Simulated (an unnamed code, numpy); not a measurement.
# Zero-field splitting of Mn⁵⁺ in Ba₃Mn₂O₈ from the anisotropy of g

In Ba₃Mn₂O₈ the Mn⁵⁺ ions stand in pairs along the threefold axis, each in a tetrahedron of oxygen. Exchange binds a pair into a singlet, and a magnetic field can close the gap to the triplet states. How these states depend on the direction of the field is governed in part by the zero-field splitting $D$ of the single ion. Can $D$, and the level spacing of an isolated ion, be read from the computed g values? The first attempt below contains an error, which a check exposes and which is then corrected.

## One set of matrix elements for g and D

The two d electrons have parallel spins, $S=1$, and occupy the two lower orbitals of the tetrahedral field, so the orbital ground state $|0\rangle$ is non-degenerate. The starting point is

$$H=\lambda\,\mathbf L\cdot\mathbf S+\mu_B\mathbf B\cdot(\mathbf L+g_e\mathbf S),$$

with $\mathbf L$ and $\mathbf S$ in units of $\hbar$. The one-electron coupling $\xi\sum_i\mathbf l_i\cdot\mathbf s_i$ has been replaced by its form within the Hund ground term, where $\lambda=\pm\xi/2S$, one sign for electrons and the other for holes.

A non-degenerate orbital state can be chosen real. Since $\mathbf L$ is imaginary and Hermitian, $\langle0|\mathbf L|0\rangle=0$, and first order leaves only $g_e\mu_B\mathbf B\cdot\mathbf S$. In second order, keeping only excited orbital states $|n\rangle$ of the same spin, the terms with $\mathbf L$ give

$$H^{(2)}=-\sum_{\mu\nu}\Lambda_{\mu\nu}(\lambda S_\mu+\mu_BB_\mu)(\lambda S_\nu+\mu_BB_\nu),$$

$$\Lambda_{\mu\nu}=\sum_{n\neq0}\frac{\langle0|L_\mu|n\rangle\langle n|L_\nu|0\rangle}{E_n-E_0}.$$

With real orbital states $\Lambda$ is real and symmetric. The two cross terms are therefore equal, and

$$H^{(2)}=-\lambda^2\,\mathbf S\cdot\Lambda\cdot\mathbf S-2\lambda\mu_B\,\mathbf B\cdot\Lambda\cdot\mathbf S-\mu_B^2\,\mathbf B\cdot\Lambda\cdot\mathbf B.$$

The last term does not contain the spin. The other two give

$$g_{\mu\nu}=g_e\delta_{\mu\nu}-2\lambda\Lambda_{\mu\nu},\qquad D_{\mu\nu}=-\lambda^2\Lambda_{\mu\nu}.$$

Inserting $\Lambda_{\mu\nu}=-\Delta g_{\mu\nu}/2\lambda$, where $\Delta g_{\mu\nu}=g_{\mu\nu}-g_e\delta_{\mu\nu}$, yields $D_{\mu\nu}=(\lambda/2)\Delta g_{\mu\nu}$.

On a threefold axis $D_{xx}=D_{yy}$. With $S_x^2+S_y^2=S(S+1)-S_z^2$,

$$\mathbf S\cdot\mathsf D\cdot\mathbf S=D_{xx}S(S+1)+(D_{zz}-D_{xx})S_z^2.$$

Apart from a constant, the levels are

$$E(M)=D\left[M^2-\frac{S(S+1)}{3}\right],\qquad D=\frac{\lambda}{2}(g_\parallel-g_\perp).$$

The two highest $|M|$ differ by $|D|\,[S^2-(S-1)^2]=(2S-1)|D|$.

| quantity | symbol | value | unit | origin |
| --- | --- | --- | --- | --- |
| g along the main axis (free-electron value plus orbital moment over S) | $g_\parallel$ | 1.9761 | – | computed [1] |
| mean g across it | $g_\perp$ | 1.9751 | – | computed [1] |
| one-electron spin-orbit constant of the free Mn⁵⁺ d shell | $\xi$ | 72.3 | meV | computed [2] |
| spin of the ion | $S$ | 1.0 | – | computed [1] |
| spin moment inside the Mn sphere | $m$ | 1.44 | μB | computed [1] |

[1] Computed: unnamed code, PBEsol+U (U − J: Mn 2 eV), k mesh 3×3×3, smearing 0.01 eV, spin-orbit coupling added to a collinear run to the order of the response, parallel moments, positions as given in the measured cell.

[2] Computed: numpy 2.5.5, non-relativistic spherical LDA ion on a logarithmic grid; ξ = (ħ²/2m²c²)⟨(1/r) dV/dr⟩.

Constants: $g_e$ = 2.0023; 0.12398 meV per cm⁻¹; $hc/k_B$ = 1.4388 K per cm⁻¹.

## First attempt

The anisotropy of g is

$$g_\parallel-g_\perp=1.9761-1.9751=0.00100.$$

Eight of the ten places in the d shell of Mn⁵⁺ are empty. Treating it as a shell of holes gives the negative sign:

$$\lambda=-\frac{\xi}{2S}=-\frac{72.3\ \text{meV}}{2\times1.0}\approx-36.1\ \text{meV},$$

$$D=\frac{-36.1\ \text{meV}}{2}\times0.00100=-0.0181\ \text{meV}.$$

This would put the levels $M=\pm1$ below $M=0$.

## The check that fails

The mean shift of g gives the mean of $\Lambda$ over the three directions:

$$\overline{\Delta g}=\frac{1.9761+2\times1.9751}{3}-2.0023=-0.02687,$$

$$\bar\Lambda=-\frac{\overline{\Delta g}}{2\lambda}=-\frac{-0.02687}{2\times(-36.1\times10^{-3}\ \text{eV})}=-0.372\ \text{eV}^{-1}.$$

This is impossible. Each diagonal element of $\Lambda$ is a sum of squares $|\langle n|L_\mu|0\rangle|^2$ divided by positive excitation energies. The g values lie below $g_e$, so $\lambda$ must be positive.

The fault lies in counting empty places. What matters is which electrons carry the orbital moment, as the state with $M=S$ shows. Up to half filling all spins point up, and the diagonal part of the coupling is $\xi\sum_i l_{z,i}s_{z,i}=\tfrac12\xi L_z$. Setting this equal to $\lambda L_zS$ gives $\lambda=+\xi/2S$. Beyond half filling the spin-up shell is full and has no orbital moment; $L_z$ comes from spin-down electrons, and the sign reverses. Mn⁵⁺, with two d electrons, belongs to the first case.

## Corrected values

$$\lambda=+\frac{72.3\ \text{meV}}{2\times1.0}\approx36.1\ \text{meV}$$

$$\bar\Lambda=-\frac{-0.02687}{2\times36.1\times10^{-3}\ \text{eV}}=0.372\ \text{eV}^{-1}$$

$$D=\frac{36.1\ \text{meV}}{2}\times0.00100=0.0181\ \text{meV}$$

$$\frac{D}{hc}=\frac{0.0181\ \text{meV}}{0.12398\ \text{meV/cm}^{-1}}=0.146\ \text{cm}^{-1}$$

With this sign the relation puts the state $M=0$ lowest, which is not the order found by experiment (see the last section). The pair $M=\pm1$ would lie above it by

$$\frac{\Delta}{k_B}=(2\times1.0-1)\times0.146\ \text{cm}^{-1}\times1.4388\ \text{K/cm}^{-1}=0.210\ \text{K}.$$

In the crystal, oxygen takes part in the magnetic orbitals and weakens the coupling. A rough reduction factor is the share of the spin inside the Mn sphere:

$$k=\frac{1.44}{2\times1.0}=0.72,\qquad D_k=0.72\times0.146\ \text{cm}^{-1}=0.105\ \text{cm}^{-1}.$$

| quantity | by hand | reference | unit | hand value less reference |
| --- | --- | --- | --- | --- |
| D, free-ion λ | 0.146 | 0.829 (a) | cm⁻¹ | −0.683 (factor 0.18) |
| D, reduced λ | 0.105 | 0.829 (a) | cm⁻¹ | −0.724 (factor 0.13) |

(a) Full calculation: unnamed code, PBEsol+U (U − J: Mn 2 eV), k mesh 3×3×3, smearing 0.01 eV, spin-orbit coupling added to a collinear run to the order of the response, parallel moments, positions as given in the measured cell; D from the energies of the spin directions per ion over S(S − 1/2).

## Why the estimate is too small

The estimate is too small only by comparison with the reference, which is itself computed, from the energies of different spin directions in PBEsol+U. Both values of $D$ are positive, and the reference is more than five times larger. On its scale the level spacing would be a little over 1 K.

Experiment contradicts both. Electron paramagnetic resonance finds an easy axis for Mn⁵⁺ in this compound: $D$ is negative, the pair $M=\pm1$ lies below $M=0$, and the magnitude is well below that of the reference. The full calculation is therefore no standard of truth here, and the factors in the table only compare one calculation with another. Nor does the measured sign rescue the first attempt. Its negative $\lambda$ remains impossible, and its negative $D$ is right by accident.

The spin-orbit constant does not explain the gap between the two calculations. At fixed g values $D$ is proportional to $\lambda$, and both known corrections, covalency and the ten to twenty per cent by which a local-density free ion overstates $\xi$, lower the estimate further. Rounding of the two g values can change their difference by about a tenth. The reference has a larger doubt: its conversion factor $S(S-\tfrac12)$ holds for pure spin states, whereas a classical spin would require $S^2$. For $S=1$ that would halve the reference and still leave a gap of nearly a factor of three. It would not change the sign.

The mean $\bar\Lambda$ shows that the picture of pure d orbitals with one constant $\lambda$ is poor here. In a regular tetrahedron with pure d orbitals, $L_z$ takes $x^2-y^2$ into $xy$ with a matrix element of magnitude 2 and gives zero on $z^2$. Hence $\Lambda=4/E$, where $E$ is the excitation energy. The value found above would require $E$ of roughly 11 eV, whereas excitations between d levels split by a tetrahedron of oxygen are of the order of 1 eV. The computed shift of g is thus several times smaller than the model expects.

The anisotropy of g is more fragile still. In the full calculation the orbital moments inside the Mn spheres, taken alone, give a difference $g_\parallel-g_\perp$ of similar size but opposite sign. The moments in the other spheres point against them and depend more strongly on direction, which turns the total positive. A single constant $\lambda$ for Mn cannot represent such a sum. That the relation and the full calculation give $D$ the same sign is therefore no support for either, and the measured sign is the opposite one.

Excited singlets, which enter $D$ but not g, are a further gap in the relation; they often offset part of the contribution of the triplets. The answer to the opening question is therefore no: for this compound neither $D$ nor the level spacing can be read reliably from the computed g values. The corrected 0.210 K is what the relation yields, not a trustworthy spacing, and the order of levels that goes with it is wrong. The full calculation cannot take its place, since it gives the same wrong order. For this ion the sign and size of $D$ have to come from experiment.

Wall times in the study that this comes from, which may hold more runs than are used here (unnamed code, PBEsol+U, spin-polarised, Ba3Mn2O8, 13 atoms, k-mesh 3×3×3, cutoff 420 eV), all on 4 threads of Arm Neoverse V2, shared host:

| run | wall time |
| --- | --- |
| SCF, magnetic anisotropy and fields at the nuclei | 80 s |
| relaxation of atoms and fields at the nuclei | 20 s |

[Starting structures of one or more of these runs were taken from the Crystallography Open Database.]
